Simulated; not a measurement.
# ZrB2 with a B vacancy: unfolded bands, part 2 of 3

Aim: the bands of ZrB2 with a B vacancy unfolded onto the small cell's zone, to see what the defect does to them.

DFT, PBE, plane-wave PAW, default files, scalar-relativistic.

So far. Step 2 (The host crystal): The DOS rests on a finite mesh, so a small value at the Fermi level is uncertain. At the Fermi level the DOS is 0.26 states/eV a cell, and on the broadened curves Zr 4d holds 73 % of the total there.

### Step 4. Unfolding onto the small cell

The supercell folds the bands of 8 small cells together. Projecting each state on the small cell's wave vectors undoes that and gives the initial-state part of what angle-resolved photoemission maps, without matrix elements.

input.yaml

```yaml
crystal:
  lattice:
    - [-4.755, 2.74530053, 3.533]
    - [-4.755, 2.74530053, -3.533]
    - [-3.17, -5.49060106, 3.533]
  atoms:
    - { symbol: Zr, position: [0.8739404817, 0.6239404817, 0.75] }
    - { symbol: Zr, position: [0.3739404817, 0.1239404817, 0.75] }
    - { symbol: Zr, position: [0.2539846111, 0.7467420611, 0.4998257776] }
    - { symbol: Zr, position: [0.7469162835, 0.2538103887, 0.4998257776] }
    - { symbol: Zr, position: [0.6237233916, 0.8783786414, 0.25] }
    - { symbol: Zr, position: [0.1283786414, 0.3737233916, 0.25] }
    - { symbol: Zr, position: [0.5038103887, 0.4969162835, 0.0001742224] }
    - { symbol: Zr, position: [-0.0032579389, 0.0039846111, 0.0001742224] }
    - { symbol: B, position: [0.1644162556, 0.1653248109, 0.5009085553] }
    - { symbol: B, position: [0.6696293073, 0.6688380407, 0.4992087334] }
    - { symbol: B, position: [0.0421029824, 0.7921029824, 0.25] }
    - { symbol: B, position: [0.9188380407, 0.4196293073, 0.0007912666] }
    - { symbol: B, position: [0.4153248109, 0.9144162556, -0.0009085553] }
    - { symbol: B, position: [0.7911798356, 0.0397183224, 0.7485384868] }
    - { symbol: B, position: [0.2897183224, 0.5411798356, 0.7514615132] }
    - { symbol: B, position: [0.3190649121, 0.3351682646, 0.5161033526] }
    - { symbol: B, position: [0.8355550223, 0.8348302339, 0.4992752117] }
    - { symbol: B, position: [0.720727473, 0.470727473, 0.25] }
    - { symbol: B, position: [0.208536067, 0.958536067, 0.25] }
    - { symbol: B, position: [0.0848302339, 0.5855550223, 0.0007247883] }
    - { symbol: B, position: [0.5851682646, 0.0690649121, -0.0161033526] }
    - { symbol: B, position: [0.9563606183, 0.2054448467, 0.7490842284] }
    - { symbol: B, position: [0.4554448467, 0.7063606183, 0.7509157716] }
kpoints:
  mp_grid: { grid: [6, 6, 6] }
scf:
  occupations: { method: fermi_dirac, width: 0.05 }
  n_extra_bands: 24
hamiltonian:
  xc: pbe
  pseudopotentials: { kind: paw }
output:
  forces: true
  stress: true
  dos:
    projected:
      site_lists:
        Zr: [0, 1, 2, 3, 4, 5, 6, 7]
        B: [8, 9, 10, 11, 12, 13, 14, 15, 16, 17, 18, 19, 20, 21, 22]
    de: 0.05
    e_range: [-30, 12]
    method: { smearing: { sigma: 0.1, scheme: gaussian } }
  eigenstates:
    kpoints:
      - [0.0, 0.0, 0.0]
      - [-0.0625, -0.0625, -0.125]
      - [-0.125, -0.125, -0.25]
      - [-0.1875, -0.1875, -0.375]
      - [-0.25, -0.25, -0.5]
      - [-0.3125, -0.3125, 0.375]
      # [... 32 more points ...]
      - [0.375, 0.375, 0.250001]
      - [0.5, -0.5, 0.166668]
    e_range: [-9.0, 4.0]
    unfold: { supercell_matrix: [[-1, 1, 1], [-1, 1, -1], [-2, -2, 1]] }
```

Command:

```sh
$ dft run input.yaml --threads 2 --pin off --max-ram 6144MiB --backend cpu --events-out ev --progress --plain --runs-dir out
```

Numbers of over 12 decimals in the logs are rounded to 6 here.

Log:

```text
[...]
Crystal: 23 atoms, lattice volume = 245.970 Å³
Basis set: ecut = 420 eV, 4793 PW (Γ), exchange–correlation on 90×90×100 points (8 copies of the dense FFT grid, shifted against one another)
Bands: 95, of which v1, the nominal top of the filled ones, is band 71 counted from 1 (70 counted from 0)
Symmetry: 4 space group operations
[...]
k-points: 46 of 216 (time reversal used)
[...]
SCF iter   1: F=—  HF=-35830.398283 eV  |F-HF|=—  |Δ(HF+E_count)|=         —  Δρ=3.27e-3  dr2=3.82e-2  ethr=1.77e-3  ⟨swp⟩=4.6  Hψ=16373  notcnv=0  defer=412
[...]
SCF iter   7: F=-35830.386053 eV  HF=-35830.386053 eV  |F-HF|=2.32e-9  |Δ(HF+E_count)|=   1.44e-8  Δρ=1.61e-6  dr2=9.21e-9  ethr=7.09e-11  ⟨swp⟩=12.3  Hψ=18349  notcnv=0
SCF 1 converged in 7 iterations: F = -35830.386053 eV  dr2 = 9.21e-9
[...]
NSCF: frozen V_eff on 40 k-points
SCF converged after 7 iterations
Free energy (F): -35830.386053 eV
[...]
Internal energy: -35830.345310 eV  (E = F + TS)
E sigma→0 (E₀):  -35830.365682 eV
Entropy (-TS):   -0.040743 eV (-1.771 meV/atom)
Fermi energy:    14.921433 eV
[...]
--- Forces (eV/Å), atoms counted from 1 ---
  atom   1  Zr    -0.00623179     0.00359792     0.00000000
  atom   2  Zr    -0.00623179     0.00359792     0.00000000
  atom   3  Zr     0.00847117     0.00418592     0.00766394
  atom   4  Zr     0.00847117     0.00418592    -0.00766394
  atom   5  Zr    -0.00430452     0.00248522    -0.00258888
  atom   6  Zr    -0.00430452     0.00248522     0.00258888
  atom   7  Zr     0.00061047    -0.00942921     0.00766394
  atom   8  Zr     0.00061047    -0.00942921    -0.00766394
  atom   9  B     -0.00005278     0.00934565    -0.00000000
  atom  10  B      0.00443663    -0.00630683    -0.00000000
  atom  11  B     -0.00211453     0.00122082    -0.00000000
  atom  12  B      0.00768019    -0.00068881    -0.00000000
  atom  13  B     -0.00811996    -0.00462712    -0.00000000
  atom  14  B     -0.00324044     0.01251384    -0.00000000
  atom  15  B     -0.01245752    -0.00345061    -0.00000000
  atom  16  B      0.00864596    -0.00154048     0.00000000
  atom  17  B     -0.00139983    -0.00080380     0.00000000
  atom  18  B     -0.00051901     0.00029965    -0.00000000
  atom  19  B     -0.00825460     0.00476580     0.00000000
  atom  20  B     -0.00000380     0.00161419     0.00000000
  atom  21  B      0.00565707    -0.00671738     0.00000000
  atom  22  B      0.00231856    -0.01058743     0.00000000
  atom  23  B      0.01032827     0.00328578     0.00000000
  max |Σ_I F_I| component: 5.11e-6 eV/Å
--- Stress (GPa, compression-positive) ---
        4.227943      -0.241717       0.000000
       -0.241717       3.948832      -0.000000
        0.000000      -0.000000      -3.253126
  P = ⅓ Tr σ = 1.6412 GPa (16.412 kbar)
--- Band table (eV; the first three rows and the last of 46) ---
  k-point 0: bands = [... 67 lower, 13.9038, 14.1583, 14.2862, 14.8096, 15.7623, 15.8457, 16.1699, 16.6415, ... 20 higher]
  k-point 1: bands = [... 67 lower, 13.7668, 13.8691, 14.3964, 14.9388, 15.2742, 16.0399, 16.6522, 16.7605, ... 20 higher]
  k-point 2: bands = [... 67 lower, 13.7921, 13.8018, 14.5862, 14.6055, 15.1421, 15.9356, 17.0085, 17.0596, ... 20 higher]
  k-point 45: bands = [... 67 lower, 14.3805, 14.4848, 15.3846, 15.5389, 16.1422, 16.1484, 16.1533, 16.2522, ... 20 higher]
```

Wall time 2.6 min (2 threads of Arm Neoverse V1, shared host); peak memory 1.3 GiB.

Numbers from this step:

```
pressure                                       : 1.641 GPa
share of occupied states in no projected shell : 0.0021 of the occupied states in the window
DOS at the Fermi level                         : 4.913 states/eV/cell
```

A(k,E), total over k along the path and E. Zero: Fermi level.

Values in eV⁻¹, 12 rows by 16 columns, each cell a mean:
```
0.60 1.39 1.38 0.67 0.62 0.11 0.09 1.25 0.60 1.29 0.51 0.58 1.64 0.43 0.06 0.05
0.11 0.34 0.31 0.33 0.67 1.00 0.97 0.48 0.12 0.87 1.77 1.47 0.77 0.06 0.03 0.03
0.12 0.13 0.09 0.28 0.45 0.74 0.71 0.16 0.11 0.29 1.92 2.03 0.18 0.07 0.11 0.04
0.18 0.17 0.19 0.38 0.45 0.36 0.72 0.20 0.18 0.48 0.93 1.04 0.52 0.12 0.06 0.12
0.69 0.62 0.33 0.30 0.53 0.52 0.41 0.71 0.71 1.06 0.69 0.60 0.61 0.30 0.32 0.22
1.74 1.35 1.05 0.71 0.72 0.58 0.29 1.15 1.71 0.81 0.39 0.46 0.52 0.70 0.64 1.04
0.89 0.87 1.10 1.15 0.52 0.58 0.94 1.03 0.91 0.65 0.16 0.19 0.69 0.47 0.70 0.64
0.12 0.41 0.24 0.37 0.22 0.16 0.59 0.43 0.10 0.38 0.11 0.07 0.53 1.23 0.92 0.64
0.05 0.23 0.22 0.15 0.34 0.47 0.49 0.15 0.05 0.18 0.35 0.08 0.73 0.41 0.23 0.22
0.02 0.06 0.29 0.07 0.52 0.73 0.31 0.04 0.02 0.03 0.46 0.76 0.19 0.41 0.47 0.13
0.02 0.03 0.31 0.37 0.96 0.54 0.08 0.02 0.02 0.02 0.05 0.09 0.04 0.10 0.29 0.42
0.01 0.02 0.11 1.01 0.51 0.45 0.05 0.02 0.01 0.01 0.04 0.05 0.05 0.08 0.15 0.76
```
Columns: k along the path (Å⁻¹) from 0 to 5.82 (not evenly spaced); rows upwards: E (eV) from -8.7 to 3.7.

Peaks of A(k,E) at the labelled points: for each region the eleven nearest the zero at most, each over 6 % of that point's highest, and the highest may be left out; weight and spread sum the levels within three half widths or 0.3 eV, so near peaks share levels. Peaks of the spectral function, the first 40 of 56 rows:

| point | weight on | E (eV) | A (1/eV) | weight near the peak | rms spread of levels (eV) |
| --- | --- | --- | --- | --- | --- |
| Γ | total | -2.38 | 1.943 | 2.199 | 0.288 |
| Γ | total | -1.94 | 3.069 | 2.166 | 0.205 |
| Γ | total | -1.02 | 1.13 | 0.844 | 0.181 |
| Γ | total | -0.66 | 1.05 | 0.844 | 0.181 |
| Γ | total | 0.84 | 0.262 | 0.124 | 0.161 |
| Γ | total | 1.74 | 0.197 | 0.072 | 0.012 |
| M | total | -8.6 | 0.854 | 1.159 | 0.187 |
| M | total | -8.22 | 1.827 | 1.499 | 0.223 |
| M | total | -5.48 | 0.238 | 0.095 | 0.016 |
| M | total | -3.38 | 1.773 | 0.931 | 0.068 |
| M | total | -2.76 | 1.364 | 0.891 | 0.148 |
| M | total | -2.54 | 1.299 | 0.911 | 0.159 |
| M | total | -1.98 | 1.613 | 0.87 | 0.13 |
| M | total | -0.26 | 0.488 | 0.319 | 0.186 |
| M | total | 0.12 | 0.289 | 0.319 | 0.186 |
| M | total | 2.84 | 2.574 | 1.58 | 0.121 |
| K | total | -7.7 | 1.076 | 0.5 | 0.062 |
| K | total | -7.1 | 2.036 | 1.19 | 0.201 |
| K | total | -6.62 | 1.22 | 0.795 | 0.117 |
| K | total | -6.44 | 1.379 | 0.795 | 0.117 |
| K | total | -5.9 | 1.016 | 0.404 | 0 |
| K | total | -5.38 | 0.313 | 0.087 | 0 |
| K | total | -1.9 | 2.856 | 1.766 | 0.172 |
| K | total | -0.34 | 0.272 | 0.097 | 0.009 |
| K | total | 1.02 | 0.268 | 0.082 | 0 |
| K | total | 2.12 | 3.516 | 1.895 | 0.061 |
| K | total | 3.66 | 1.58 | 0.894 | 0.121 |
| A | total | -6.36 | 2.092 | 0.991 | 0.025 |
| A | total | -2.44 | 0.589 | 0.365 | 0.128 |
| A | total | -0.62 | 1.208 | 0.637 | 0.077 |
| A | total | 0.58 | 2.795 | 1.453 | 0.077 |
| A | total | 1.24 | 6.536 | 3.22 | 0.067 |
| A | total | 2 | 1.417 | 0.557 | 0.101 |
| A | total | 2.7 | 1.413 | 0.721 | 0.13 |
| L | total | -6.64 | 0.748 | 0.656 | 0.139 |
| L | total | -6.4 | 1.029 | 0.656 | 0.139 |
| L | total | -5.92 | 0.295 | 0.075 | 0 |
| L | total | -5.3 | 0.23 | 0.062 | 0.047 |
| L | total | -4.82 | 0.36 | 0.114 | 0.049 |
| L | total | -4.16 | 1.361 | 0.617 | 0.052 |

The DOS has structure finer than the step of the table below, so its rows give means over 1 eV, whole bins alone (the curve runs from -28.5 to 4.47 eV). Peaks (eV: height): total -26.3: 60.6, -2.8: 18.0; B 2p -26.5: 2.43, -9.4: 2.03, -4.2: 6.97, -2.8: 11.2; Zr 4d -2.8: 5.63, -1.8: 6.09, 3.7: 9.22, 4.2: 10.1; B 2s -10.1: 2.99, -9.7: 3.40, -9.4: 3.20, -8.9: 2.42; Zr 5s -11.5: 0.564, -11.2: 0.750, -10.6: 0.614, -10.2: 0.550.

* holds the states left over by the projection beside any projected weight of its own. Table of DOS by E, zero at the Fermi level; means over each step; values in states/eV/cell:

| E (eV) | total | B 2p | Zr 4d | B 2s | Zr 5s | Zr 5p* | Zr 4p |
| --- | --- | --- | --- | --- | --- | --- | --- |
| -28 | 0 | 0 | 0 | 0 | 0 | 0 | 0 |
| -27 | 12.5 | 0.525 | 0.0746 | 0.178 | 0.0593 | 0 | 11.6 |
| -26 | 35.5 | 0.762 | 0.151 | 0.103 | 0.103 | 0 | 34.4 |
| -25 | 0 | 0 | 0 | 0 | 0 | 0 | 0 |
| -24 | 0 | 0 | 0 | 0 | 0 | 0 | 0 |
| -23 | 0 | 0 | 0 | 0 | 0 | 0 | 0 |
| -22 | 0 | 0 | 0 | 0 | 0 | 0 | 0 |
| -21 | 0 | 0 | 0 | 0 | 0 | 0 | 0 |
| -20 | 0 | 0 | 0 | 0 | 0 | 0 | 0 |
| -19 | 0 | 0 | 0 | 0 | 0 | 0 | 0 |
| -18 | 0 | 0 | 0 | 0 | 0 | 0 | 0 |
| -17 | 0 | 0 | 0 | 0 | 0 | 0 | 0 |
| -16 | 0 | 0 | 0 | 0 | 0 | 0 | 0 |
| -15 | 0 | 0 | 0 | 0 | 0 | 0 | 0 |
| -14 | 0 | 0 | 0 | 0 | 0 | 0 | 0 |
| -13 | 0 | 0 | 0 | 0 | 0 | 0 | 0 |
| -12 | 0.549 | 0.0355 | 0.0183 | 0.265 | 0.221 | 0.00946 | 0 |
| -11 | 2.36 | 0.363 | 0.124 | 1.20 | 0.580 | 0.0958 | 0 |
| -10 | 5.22 | 1.19 | 0.762 | 2.59 | 0.424 | 0.258 | 0 |
| -9 | 5.12 | 1.55 | 1.12 | 2.12 | 0.186 | 0.159 | 0 |
| -8 | 2.98 | 1.20 | 0.553 | 1.03 | 0.108 | 0.0875 | 0 |
| -7 | 4.43 | 2.17 | 0.802 | 1.23 | 0.0997 | 0.121 | 0 |
| -6 | 4.20 | 2.33 | 0.784 | 0.809 | 0.190 | 0.0888 | 0 |
| -5 | 5.99 | 3.76 | 1.14 | 0.585 | 0.371 | 0.129 | 0 |
| -4 | 9.17 | 6.13 | 2.03 | 0.428 | 0.372 | 0.204 | 0 |
| -3 | 14.2 | 8.77 | 4.51 | 0.296 | 0.309 | 0.365 | 0 |
| -2 | 12.1 | 6.12 | 5.32 | 0.159 | 0.147 | 0.344 | 0 |
| -1 | 7.55 | 2.54 | 4.65 | 0.127 | 0.113 | 0.123 | 0 |
| 0 | 5.39 | 1.77 | 3.31 | 0.113 | 0.0953 | 0.102 | 0 |
| 1 | 3.65 | 0.868 | 2.64 | 0.0253 | 0.0405 | 0.0745 | 0 |
| 2 | 7.77 | 1.90 | 5.42 | 0.181 | 0.0581 | 0.204 | 0 |
| 3 | 10.1 | 2.04 | 7.31 | 0.367 | 0.100 | 0.302 | 0 |

Sums over each group's atoms; a table of it gives point samples, which can step over narrow peaks. The DOS of the group by E, zero at the Fermi level; values in states/eV:

```
E (eV)  B: B 2p  Zr: Zr 4d  B: B 2s  Zr: Zr 5s  Zr: Zr 4p
   -28        0          0        0          0          0
   -26    0.464      0.159   0.0320     0.0697       51.0
   -24        0          0        0          0          0
   -22        0          0        0          0          0
   -20        0          0        0          0          0
   -18        0          0        0          0          0
   -16        0          0        0          0          0
   -14        0          0        0          0          0
   -12   0.0155     0.0129    0.193      0.178          0
   -10     1.17      0.718     2.75      0.412          0
    -8     1.31      0.606     1.09      0.132          0
    -6     2.30      0.788    0.810      0.190          0
    -4     6.36       2.01    0.402      0.364          0
    -2     6.36       5.49    0.158      0.142          0
     0     1.64       3.05    0.105     0.0860          0
     2     2.04       5.69    0.176     0.0540          0
     4     2.33       8.76    0.508      0.131          0
```

Simulated valence spectra by photon energy, shown to 13 eV, since a deeper line would dwarf them at some energies; the 100 % can be that line's tail at the edge; this run's widths, added to any smearing of the DOS itself: Gaussian 0.2 eV, Lorentzian 0.2 eV plus 0.05 an eV of depth. The intensity by binding energy, zero at the Fermi level; values in % of the maximum within 13 eV:

```csv
binding energy (eV),21.2 eV,40.8 eV,1253.6 eV,1486.7 eV,5414.7 eV
-1,2.69,2.79,3.78,3.95,6.57
0,31.1,28.4,36.0,36.1,37.9
1,73.3,66.1,83.1,83.1,82.7
2,96.6,91.7,97.0,97.1,98.6
3,96.3,96.6,85.6,85.9,94.4
4,53.9,57.9,44.1,44.7,58.7
5,33.1,37.7,28.8,29.4,45.7
6,23.6,28.8,22.7,23.3,35.3
7,21.8,28.2,22.7,23.2,34.0
8,17.1,23.3,20.4,21.0,33.1
9,22.7,31.8,29.6,30.3,46.7
10,18.0,28.9,27.3,28.3,52.8
11,6.22,13.6,14.9,16.0,42.5
12,-,5.28,7.98,8.87,26.4
```

Maxima picked by a test of local sharpness, so broad peaks and shoulders can be missing; peaks within 0.45 eV of a curve's cut are left out. Valence peaks, by row:

| photon energy (eV) | binding energy (eV) | height (% of the maximum within 13 eV) | main shell | its share (%) |
| --- | --- | --- | --- | --- |
| 21.2 | 9.35 | 24.03 | Zr 4d | 58.2 |
| 21.2 | 6.7 | 22.72 | Zr 4d | 50.37 |
| 21.2 | 2.85 | 100 | Zr 4d | 64.14 |
| 21.2 | 2 | 96.66 | Zr 4d | 74.01 |
| 40.8 | 26.3 | 263.7 | Zr 4p | 98.35 |
| 40.8 | 9.45 | 34.56 | B 2s | 44.21 |
| 40.8 | 6.75 | 29.17 | B 2p | 39.15 |
| 40.8 | 2.85 | 100 | Zr 4d | 52.53 |
| 1254 | 26.3 | 1135 | Zr 4p | 99.78 |
| 1254 | 9.45 | 32.54 | Zr 4d | 54.96 |
| 1254 | 6.8 | 23.03 | Zr 4d | 64.32 |
| 1254 | 2.8 | 89.37 | Zr 4d | 93.18 |
| 1254 | 1.8 | 99.69 | Zr 4d | 96 |
| 1254 | 1.5 | 100 | Zr 4d | 96.48 |
| 1487 | 26.3 | 1328 | Zr 4p | 99.81 |
| 1487 | 9.45 | 33.4 | Zr 4d | 53.32 |
| 1487 | 6.8 | 23.5 | Zr 4d | 62.74 |
| 1487 | 2.8 | 89.64 | Zr 4d | 92.49 |
| 1487 | 1.8 | 99.72 | Zr 4d | 95.56 |
| 1487 | 1.5 | 100 | Zr 4d | 96.06 |
| 5415 | 26.3 | 4317 | Zr 4p | 99.89 |
| 5415 | 9.65 | 54.59 | Zr 4d | 26.91 |
| 5415 | 7.8 | 34.2 | Zr 4d | 33.09 |
| 5415 | 2.85 | 97.16 | Zr 4d | 76.22 |
| 5415 | 1.85 | 100 | Zr 4d | 85.11 |

The intensity has structure finer than the step of the table below, so its rows give means over 2 eV, whole bins alone (the curve runs from -28.5 to 1.38 eV). Peaks (eV: height): Zr L-beta2 -1.8: 100.0; B K -2.9: 99.6; B K, E along x -4.0: 73.9; B K, E along y -4.1: 73.8; B K, E along z -2.8: 162.

Shapes are the site's partial DOS without matrix elements, which overweights lines from ligand s bands. Table of intensity by emission energy less the core level's binding energy, zero at the Fermi level; means over each step; values in % of the unpolarised maximum:

| emission energy less the core level's binding energy (eV) | Zr L-beta2 | B K | B K, E along x | B K, E along y | B K, E along z |
| --- | --- | --- | --- | --- | --- |
| -26 | 1.46 | 4.02 | 3.39 | 3.40 | 5.27 |
| -24 | 0.836 | 0.646 | 0.570 | 0.571 | 0.796 |
| -22 | 0.687 | 0.234 | 0.223 | 0.223 | 0.257 |
| -20 | 0.776 | 0.169 | 0.177 | 0.177 | 0.152 |
| -18 | 0.999 | 0.173 | 0.198 | 0.198 | 0.124 |
| -16 | 1.42 | 0.228 | 0.278 | 0.277 | 0.128 |
| -14 | 2.35 | 0.393 | 0.508 | 0.508 | 0.163 |
| -12 | 5.43 | 1.80 | 2.49 | 2.48 | 0.417 |
| -10 | 15.6 | 11.3 | 16.6 | 16.6 | 0.842 |
| -8 | 20.9 | 16.3 | 23.8 | 23.8 | 1.09 |
| -6 | 28.7 | 28.2 | 35.8 | 35.9 | 12.7 |
| -4 | 59.1 | 65.2 | 65.0 | 65.0 | 65.7 |
| -2 | 95.3 | 65.4 | 44.1 | 43.9 | 108 |
| 0 | 52.1 | 13.7 | 12.0 | 12.2 | 16.7 |

(Continued in part 3 of 3.)

[Logs are printed without paths, hosts, clocks, repeated set-up lines and the standing remarks that a program may print on its own settings, such as how far it seeks lower states.]

[Hosts, paths, dates, database ids (printed as entryN), source tags and the programs' standing remarks are cut or masked in the printed files.]

[Maps of the electrostatic potential energy from the program leave out the sawtooth potential of an applied field or a dipole correction, so their vacuum need not be flat; work functions include it.]
